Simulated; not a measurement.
A series of runs on CdS (Greenockite).

```xyz
4
Lattice="4.1370 0.0000 0.0000 -2.0685 3.5827 0.0000 0.0000 0.0000 6.7144" Properties=species:S:1:pos:R:3 pbc="T T T"
Cd    2.0685    1.1942    0.0000
Cd    0.0000    2.3885    3.3572
S     2.0685    1.1942    2.5179
S     0.0000    2.3885    5.8751
```

The cell and positions come from the Crystallography Open Database and are kept as given unless a step says otherwise.

Gaps on one mesh (6×6×4 mesh, 415 empty bands, screening to 150 eV, PAW set soft_1 files) as the start is changed. Program: an electronic-structure code.

```
          run  U (eV)  start gap (eV)  G0W0 gap (eV)
          PBE       0           1.218          2.046
PBE+U(Cd-d,2)       2           1.290          2.095
PBE+U(Cd-d,5)       5           1.375          2.168
```

**Question.** Fit the last column against U by a straight line and predict the withheld run, PBE+U(Cd-d,3) (U = 3). How good is the prediction?

Least squares: the means are x = 2.333 and y = 2.103 eV; Σ(x − x̄)(y − ȳ) = 0.3095 and Σ(x − x̄)² = 12.67, so the slope is 0.02444.

G0W0: 2.046 +0.0244 x eV, with an r.m.s. residual of 0.000 eV. It predicts 2.119 eV; the run gave 2.119 eV, a miss of +0.000 eV, 0 % of the range of the series. The prediction is good.

The slopes are 0.031 (start) and 0.024 (G0W0) eV per unit.

Limits: not at the basis limit; no spin-orbit coupling.

Wall times in the study that this comes from, which may hold more runs than are used here (G0W0, CdS, 4 atoms, k-mesh 6×6×4, cutoff 420 eV, 415 empty bands, screening cutoff 150 eV, contour deformation), all on 1 × NVIDIA H100 80GB HBM3 (shared by up to 6 runs) with 3 threads of AMD EPYC 7R13 (Zen 3), shared host:

| level | runs | wall time |
| --- | --- | --- |
| PBE | 1 | 53 s |
| PBE+U | 3 | 51 s to 1.8 min each |

[Paths, hosts, dates, memory and timing lines, banners, echoed tables and standing remarks are left out of the program output.]

[Logs are printed without paths, hosts, clocks, repeated set-up lines and the standing remarks that a program may print on its own settings, such as how far it seeks lower states.]

[Runs of the session that timed out or met a known fault of the program may be left out.]

[Cells called generated may have been cut or substituted from an entry of the Crystallography Open Database or the Materials Project.]

[Hosts, paths, dates, database ids (printed as entryN), source tags and the programs' standing remarks are cut or masked in the printed files.]
